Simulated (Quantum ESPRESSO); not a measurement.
# Bands by layer and vacuum level of the (110) face of bcc Na (6-atom slab), part 2 of 9

How far below the vacuum do the levels of the (110) face of bcc Na (6-atom slab) lie, and where along the normal do they sit?

Quantum ESPRESSO 7.5; DFT, PBEsol, plane waves, ultrasoft GBRV pseudopotentials, scalar-relativistic.

So far. Step 2 (The crystal that the slab is cut from): The run ends at a pressure of -0.47 GPa.

## (3) Relaxation

System of this step: Na. The cell holds 6 atoms: 6 Na. Cell: a = 3.708 Å, b = 6.056 Å, c = 28.139 Å, α = 90.0°, β = 90.0°, γ = 144.7°. It derives from Na. How the cell was made: stoichiometric; both faces alike. Regions: L1, 1 atom (1 Na); L2, 1 atom (1 Na); L3, 1 atom (1 Na); rest, 3 atoms (3 Na). Vacuum lies along c.

Levels and vacuum steps follow bond lengths, so the atoms are relaxed first. 2 atoms are held to stand for the bulk.

Contents of relax.in:

```
&control
  calculation = 'relax'
  prefix = 'pes'
  outdir = './tmp'
  pseudo_dir = './pp'
  tprnfor = .true.
  nstep = 45
  forc_conv_thr = 0.00117
/
&system
  ibrav = 0
  nat = 6
  ntyp = 1
  ecutwfc = 40.0
  ecutrho = 200.0
  occupations = 'smearing'
  nbnd = 35
  smearing = 'fd'
  degauss = 0.00367
/
&electrons
  conv_thr = 3.6e-08
  mixing_beta = 0.3
  electron_maxstep = 120
  mixing_mode = 'local-TF'
/
&ions
/
ATOMIC_SPECIES
Na 22.9898 na_pbesol_v1.5.uspp.F.UPF
CELL_PARAMETERS angstrom
 3.708320779 0.000000000 0.000000000
 -4.944427705 3.496238359 0.000000000
 0.000000000 0.000000000 28.139156185
ATOMIC_POSITIONS crystal
Na 1.000000000 1.000000000 0.769005156
Na 1.000000000 0.500000000 0.661403093
Na 1.000000000 1.000000000 0.553801031 0 0 0
Na 1.000000000 0.500000000 0.446198969 0 0 0
Na 1.000000000 1.000000000 0.338596907
Na 1.000000000 0.500000000 0.230994844
K_POINTS automatic
14 14 1 0 0 0
```

Command:

```sh
OMP_NUM_THREADS=1 mpirun -n 4 pw.x -nk 4 -in relax.in > relax.out
```

What it wrote:

```text
[banner, memory and clock lines left out]
Program PWSCF v.7.5 starts

          URL

     Message from routine setup:
     using ibrav=0 with symmetry is DISCOURAGED, use correct ibrav instead

     G-vector sticks info

     bravais-lattice index     =            0
     lattice parameter (alat)  =       7.0077  a.u.
     unit-cell volume          =    2461.9884 (a.u.)^3
     number of atoms/cell      =            6
     number of atomic types    =            1
     number of electrons       =        54.00
     number of Kohn-Sham states=           35
     kinetic-energy cutoff     =      40.0000  Ry
     charge density cutoff     =     200.0000  Ry
     scf convergence threshold =      3.6E-08
     mixing beta               =       0.3000
     number of iterations used =            8  local-TF  mixing
     energy convergence thresh.=      1.0E-04
     force convergence thresh. =      1.2E-03
     Exchange-correlation= SLA  PW   PSX  PSC
                           (   1   4  10   8   0   0   0)
     nstep                     =           45

     celldm(1)=   7.007711  celldm(2)=   0.000000  celldm(3)=   0.000000
     celldm(4)=   0.000000  celldm(5)=   0.000000  celldm(6)=   0.000000

     crystal axes: (cart. coord. in units of alat)
               a(1) = (   1.000000   0.000000   0.000000 )
               a(2) = (  -1.333333   0.942809   0.000000 )
               a(3) = (   0.000000   0.000000   7.588113 )

     reciprocal axes: (cart. coord. in units 2 pi/alat)
               b(1) = (  1.000000  1.414214 -0.000000 )
               b(2) = (  0.000000  1.060660  0.000000 )
               b(3) = (  0.000000 -0.000000  0.131785 )

     PseudoPot. # 1 for Na read from file:
     ./pp/na_pbesol_v1.5.uspp.F.UPF
     Pseudo is Ultrasoft, Zval =  9.0
     Generated by new atomic code, or converted to UPF format
     Using radial grid of  819 points,  5 beta functions with:
                l(1) =   0
                l(2) =   0
                l(3) =   1
                l(4) =   1
                l(5) =   2
     Q(r) pseudized with  8 coefficients,  rinner =    1.250   1.250   1.250
                                                       1.250   1.250

     atomic species   valence    mass     pseudopotential
     Na                9.00    22.98980     Na( 1.00)

      4 Sym. Ops., with inversion, found ( 2 have fractional translation)

   Cartesian axes

     site n.     atom                  positions (alat units)
         1        Na     tau(   1) = (  -0.3333333   0.9428090   5.8352978  )
         2        Na     tau(   2) = (   0.3333333   0.4714045   5.0188012  )
         3        Na     tau(   3) = (  -0.3333333   0.9428090   4.2023047  )
         4        Na     tau(   4) = (   0.3333333   0.4714045   3.3858081  )
[...]
Energy error            =      1.4E-04 Ry
     Gradient error          =      2.0E-03 Ry/Bohr

     number of scf cycles    =   9
     number of bfgs steps    =   8

     energy             old  =    -570.9579690307 Ry
     energy             new  =    -570.9581114556 Ry

     CASE: energy            _new < energy            _old

     new trust radius        =       0.0512555698 bohr
     new conv_thr            =       0.0000000005 Ry

ATOMIC_POSITIONS (crystal)
[...]
XML data file
     NEW-OLD atomic charge density approx. for the potential

[...]
per-process dynamical memory:   241.1 Mb

     Self-consistent Calculation

[...]
End of self-consistent calculation

     Number of k-points >= 100: set verbosity='high' to print the bands.

     the Fermi energy is    -0.0675 ev

!    total energy              =    -570.95828697 Ry
[...]
smearing contrib. (-TS)   =      -0.00180759 Ry
     internal energy E=F+TS    =    -570.95647939 Ry

     The total energy is F=E-TS. E is the sum of the following terms:
     one-electron contribution =   -1480.13433782 Ry
     hartree contribution      =     738.45212702 Ry
     xc contribution           =     -84.28660854 Ry
     ewald contribution        =     255.01233995 Ry

     convergence has been achieved in  11 iterations

     Forces acting on atoms (cartesian axes, Ry/au):

[...]
atom    5 type  1   force =     0.00000000    0.00000000    0.00073254
     atom    6 type  1   force =     0.00000000    0.00000000    0.00160073

     Total force =     0.002490     Total SCF correction =     0.000034
     Energy error            =      1.8E-04 Ry
     Gradient error          =      1.6E-03 Ry/Bohr

     number of scf cycles    =  10
     number of bfgs steps    =   9

     energy             old  =    -570.9581114556 Ry
     energy             new  =    -570.9582869737 Ry

     CASE: energy            _new < energy            _old

     new trust radius        =       0.0768833547 bohr
     new conv_thr            =       0.0000000005 Ry

ATOMIC_POSITIONS (crystal)
[...]
Na               1.0000000000        1.0000000000        0.5538010310    0   0   0
Na               1.0000000000        0.5000000000        0.4461989690    0   0   0
Na               1.0000000000        1.0000000000        0.3378906406
Na               1.0000000000        0.5000000000        0.2352708422

     XML data file
     NEW-OLD atomic charge density approx. for the potential

[...]
per-process dynamical memory:   241.1 Mb

     Self-consistent Calculation

[...]
negative rho (up, down):  6.749E-07 0.000E+00

[...]
negative rho (up, down):  7.307E-08 0.000E+00

[...]
total energy              =    -570.95846137 Ry
     estimated scf accuracy    <       0.00000003 Ry

     iteration #  9     ecut=    40.00 Ry     beta= 0.30
     Davidson diagonalization with overlap
     ethr =  4.86E-11,  avg # of iterations =  2.5

     total energy              =    -570.95846126 Ry
     estimated scf accuracy    <          4.9E-09 Ry

     iteration # 10     ecut=    40.00 Ry     beta= 0.30
     Davidson diagonalization with overlap
     ethr =  8.99E-12,  avg # of iterations =  2.9
```

Wall time 34 min (4 MPI ranks of Arm Neoverse V1, shared host).

The run was cut off at the time limit before the relaxation met all its tests.

## (4) Self-consistent run

The self-consistent run comes first.

Contents of scf.in:

```
&control
  calculation = 'scf'
  prefix = 'pes'
  outdir = './tmp'
  pseudo_dir = './pp'
  tprnfor = .true.
/
&system
  ibrav = 0
  nat = 6
  ntyp = 1
  ecutwfc = 40.0
  ecutrho = 200.0
  occupations = 'smearing'
  nbnd = 41
  smearing = 'fd'
  degauss = 0.00367
/
&electrons
  conv_thr = 3.6e-08
  mixing_beta = 0.3
  electron_maxstep = 120
  mixing_mode = 'local-TF'
/
ATOMIC_SPECIES
Na 22.9898 na_pbesol_v1.5.uspp.F.UPF
CELL_PARAMETERS angstrom
 3.708320940 0.000000000 0.000000000
 -4.944426690 3.496238360 0.000000000
 0.000000000 0.000000000 28.139158360
ATOMIC_POSITIONS crystal
Na 1.000000000 1.000000000 0.766175010
Na 1.000000000 0.500000000 0.661896100
Na 1.000000000 1.000000000 0.553801030
Na 1.000000000 0.500000000 0.446198970
Na 1.000000000 1.000000000 0.338103900
Na 1.000000000 0.500000000 0.233825000
K_POINTS automatic
18 18 1 0 0 0
```

Command:

```sh
OMP_NUM_THREADS=1 mpirun -n 4 pw.x -nk 4 -in scf.in > scf.out
```

What it wrote:

```text
[banner, memory and clock lines left out]
Program PWSCF v.7.5 starts

          URL

     Message from routine setup:
     using ibrav=0 with symmetry is DISCOURAGED, use correct ibrav instead

     G-vector sticks info

     bravais-lattice index     =            0
     lattice parameter (alat)  =       7.0077  a.u.
     unit-cell volume          =    2461.9887 (a.u.)^3
     number of atoms/cell      =            6
     number of atomic types    =            1
     number of electrons       =        54.00
     number of Kohn-Sham states=           41
     kinetic-energy cutoff     =      40.0000  Ry
     charge density cutoff     =     200.0000  Ry
     scf convergence threshold =      3.6E-08
     mixing beta               =       0.3000
     number of iterations used =            8  local-TF  mixing
     Exchange-correlation= SLA  PW   PSX  PSC
                           (   1   4  10   8   0   0   0)

     celldm(1)=   7.007711  celldm(2)=   0.000000  celldm(3)=   0.000000
     celldm(4)=   0.000000  celldm(5)=   0.000000  celldm(6)=   0.000000

     crystal axes: (cart. coord. in units of alat)
               a(1) = (   1.000000   0.000000   0.000000 )
               a(2) = (  -1.333333   0.942809   0.000000 )
               a(3) = (   0.000000   0.000000   7.588113 )

     reciprocal axes: (cart. coord. in units 2 pi/alat)
               b(1) = (  1.000000  1.414213 -0.000000 )
               b(2) = (  0.000000  1.060660  0.000000 )
               b(3) = (  0.000000 -0.000000  0.131785 )

     PseudoPot. # 1 for Na read from file:
     ./pp/na_pbesol_v1.5.uspp.F.UPF
     Pseudo is Ultrasoft, Zval =  9.0
     Generated by new atomic code, or converted to UPF format
     Using radial grid of  819 points,  5 beta functions with:
                l(1) =   0
                l(2) =   0
                l(3) =   1
                l(4) =   1
                l(5) =   2
     Q(r) pseudized with  8 coefficients,  rinner =    1.250   1.250   1.250
                                                       1.250   1.250

     atomic species   valence    mass     pseudopotential
     Na                9.00    22.98980     Na( 1.00)

      4 Sym. Ops., with inversion, found ( 2 have fractional translation)

   Cartesian axes

     site n.     atom                  positions (alat units)
         1        Na     tau(   1) = (  -0.3333330   0.9428090   5.8138226  )
         2        Na     tau(   2) = (   0.3333335   0.4714045   5.0225424  )
         3        Na     tau(   3) = (  -0.3333330   0.9428090   4.2023048  )
         4        Na     tau(   4) = (   0.3333335   0.4714045   3.3858082  )
         5        Na     tau(   5) = (  -0.3333330   0.9428090   2.5655706  )
         6        Na     tau(   6) = (   0.3333335   0.4714045   1.7742905  )

     number of k points=   164  Fermi-Dirac smearing, width (Ry)=  0.0037

     Number of k-points >= 100: set verbosity='high' to print them.

     Dense  grid:   117637 G-vectors     FFT dimensions: (  32,  54, 240)

     Smooth grid:    83929 G-vectors     FFT dimensions: (  30,  48, 216)

     Initial potential from superposition of free atoms

     starting charge      53.9614, renormalised to      54.0000

     negative rho (up, down):  3.436E-04 0.000E+00
     Starting wfcs are   30 randomized atomic wfcs +   11 random wfcs

     per-process dynamical memory:   371.7 Mb

     Self-consistent Calculation

     iteration #  1     ecut=    40.00 Ry     beta= 0.30
     Davidson diagonalization with overlap
     ethr =  1.00E-02,  avg # of iterations =  7.5

     Threshold (ethr) on eigenvalues was too large:
     Diagonalizing with lowered threshold

     Davidson diagonalization with overlap
     ethr =  2.76E-04,  avg # of iterations =  4.7

     negative rho (up, down):  8.828E-06 0.000E+00

     total energy              =    -570.96862959 Ry
     estimated scf accuracy    <       0.14955000 Ry

     iteration #  2     ecut=    40.00 Ry     beta= 0.30
     Davidson diagonalization with overlap
     ethr =  2.77E-04,  avg # of iterations =  1.0

     total energy              =    -570.95007061 Ry
     estimated scf accuracy    <       0.10776099 Ry

     iteration #  3     ecut=    40.00 Ry     beta= 0.30
     Davidson diagonalization with overlap
     ethr =  2.00E-04,  avg # of iterations =  5.6

     total energy              =    -570.95800240 Ry
     estimated scf accuracy    <       0.00432137 Ry

     iteration #  4     ecut=    40.00 Ry     beta= 0.30
     Davidson diagonalization with overlap
     ethr =  8.00E-06,  avg # of iterations =  7.7

     total energy              =    -570.95904708 Ry
     estimated scf accuracy    <       0.01645102 Ry

     iteration #  5     ecut=    40.00 Ry     beta= 0.30
     Davidson diagonalization with overlap
     ethr =  8.00E-06,  avg # of iterations =  1.7

     total energy              =    -570.95839274 Ry
     estimated scf accuracy    <       0.01183907 Ry

     iteration #  6     ecut=    40.00 Ry     beta= 0.30
     Davidson diagonalization with overlap
     ethr =  8.00E-06,  avg # of iterations =  3.6

     total energy              =    -570.95795005 Ry
     estimated scf accuracy    <       0.00569991 Ry

     iteration #  7     ecut=    40.00 Ry     beta= 0.30
     Davidson diagonalization with overlap
     ethr =  8.00E-06,  avg # of iterations =  4.1

     total energy              =    -570.95795772 Ry
     estimated scf accuracy    <       0.00152130 Ry

     iteration #  8     ecut=    40.00 Ry     beta= 0.30
     Davidson diagonalization with overlap
     ethr =  2.82E-06,  avg # of iterations =  5.9

     total energy              =    -570.95803695 Ry
     estimated scf accuracy    <       0.00007870 Ry

     iteration #  9     ecut=    40.00 Ry     beta= 0.30
     Davidson diagonalization with overlap
     ethr =  1.46E-07,  avg # of iterations =  2.0

     total energy              =    -570.95806804 Ry
     estimated scf accuracy    <       0.00000998 Ry

     iteration # 10     ecut=    40.00 Ry     beta= 0.30
     Davidson diagonalization with overlap
     ethr =  1.85E-08,  avg # of iterations =  4.4

     total energy              =    -570.95806574 Ry
     estimated scf accuracy    <       0.00002198 Ry

     iteration # 11     ecut=    40.00 Ry     beta= 0.30
     Davidson diagonalization with overlap
     ethr =  1.85E-08,  avg # of iterations =  2.5

     total energy              =    -570.95806828 Ry
     estimated scf accuracy    <       0.00000052 Ry

     iteration # 12     ecut=    40.00 Ry     beta= 0.30
     Davidson diagonalization with overlap
     ethr =  9.62E-10,  avg # of iterations =  2.0

     total energy              =    -570.95806833 Ry
     estimated scf accuracy    <       0.00000053 Ry

     iteration # 13     ecut=    40.00 Ry     beta= 0.30
     Davidson diagonalization with overlap
     ethr =  9.62E-10,  avg # of iterations =  1.7

     End of self-consistent calculation

     Number of k-points >= 100: set verbosity='high' to print the bands.

     the Fermi energy is    -0.0622 ev

!    total energy              =    -570.95806840 Ry
     estimated scf accuracy    <       0.00000003 Ry
     smearing contrib. (-TS)   =      -0.00199251 Ry
     internal energy E=F+TS    =    -570.95607589 Ry

     The total energy is F=E-TS. E is the sum of the following terms:
     one-electron contribution =   -1480.11661121 Ry
     hartree contribution      =     738.43466948 Ry
     xc contribution           =     -84.28649707 Ry
     ewald contribution        =     255.01236291 Ry

     convergence has been achieved in  13 iterations

     Forces acting on atoms (cartesian axes, Ry/au):

     atom    1 type  1   force =     0.00000000    0.00000000   -0.00140065
     atom    2 type  1   force =     0.00000000    0.00000000   -0.00061561
     atom    3 type  1   force =     0.00000000    0.00000000    0.00020538
     atom    4 type  1   force =     0.00000000    0.00000000   -0.00020538
     atom    5 type  1   force =     0.00000000    0.00000000    0.00061561
     atom    6 type  1   force =     0.00000000    0.00000000    0.00140065

     Total force =     0.002183     Total SCF correction =     0.000508
     SCF correction compared to forces is large: reduce conv_thr to get better values

     XML data file, charge density, pseudopotentials, collected wavefunctions

                                        0.00s GPU  (    2876 calls)
```

The job ended after 9.7 min (4 MPI ranks).

This step gave:

```yaml
free_energy: -7768.2803 eV
fermi_energy: -0.06220 eV
```

## (5) Planar potential and vacuum level

pp.x writes the bare plus Hartree potential and average.x takes its planar mean, whose flat part in the vacuum is the vacuum level.

Contents of pp.in:

```
&inputpp
  prefix = 'pes'
  outdir = './tmp'
  filplot = 'v.dat'
  plot_num = 11
/
```

Contents of average.in:

```
1
v.dat
1.0
400
3
3.779
```

Command:

```sh
OMP_NUM_THREADS=1 pp.x -in pp.in > pp.out
OMP_NUM_THREADS=1 average.x < average.in > average.out
```

What it wrote:

```text
[banner, memory and clock lines left out]
Program POST-PROC v.7.5 starts

          URL

     ./tmp/pes.save/

     IMPORTANT: XC functional enforced from input :
     Exchange-correlation= PBESOL
                           (   1   4  10   8   0   0   0)
     Any further DFT definition will be discarded
     Please, verify this is what you really want

     G-vector sticks info

     Calling punch_plot, plot_num =  11
     Writing data to file  v.dat
     Message from routine chdens:
     namelist plot not found or invalid, exiting
```

The job ended after 2 s (1 MPI rank).

Numbers from this step:

```
work function, upper face : 2.803 eV
work function, lower face : 2.803 eV
```

The planar mean, electrostatic potential oscillates, so the rows of the table below give means over windows of 3.02 Å about each position, cut where the curve ends. Its maxima inside the range that stand out by 2 % of the span (Å: eV): 6.6: 23.2, 8.0: 1.83, 9.5: 23.4, 11.0: 1.97, 12.5: 23.3, 14.1: 1.96, 15.6: 23.3, 17.1: 1.97, 18.6: 23.4, 20.1: 1.83, 21.5: 23.2. Its minima: 5.8: 0.254, 7.4: 0.652, 8.7: 0.561, 10.3: 0.673, 11.7: 0.623, 13.4: 0.645, 14.8: 0.645, 16.4: 0.623, 17.9: 0.673, 19.4: 0.562, 20.8: 0.652, 22.4: 0.254.

From the Fermi level. Planar mean, electrostatic potential against z; means over each step:

| z (Å) | planar mean, electrostatic potential (eV) |
| --- | --- |
| 1.51 | 2.80 |
| 4.53 | 2.18 |
| 7.55 | 7.25 |
| 10.57 | 7.11 |
| 13.59 | 7.14 |
| 16.61 | 7.12 |
| 19.63 | 7.34 |
| 22.65 | 6.97 |
| 25.67 | 2.78 |

(Continued in part 3 of 9.)

[Logs are printed without paths, hosts, clocks, repeated set-up lines and the standing remarks that a program may print on its own settings, such as how far it seeks lower states.]

[Hosts, paths, dates, database ids (printed as entryN), source tags and the programs' standing remarks are cut or masked in the printed files.]

[Maps of the electrostatic potential energy from the unnamed code leave out the sawtooth potential of an applied field or a dipole correction, so their vacuum need not be flat; work functions include it.]
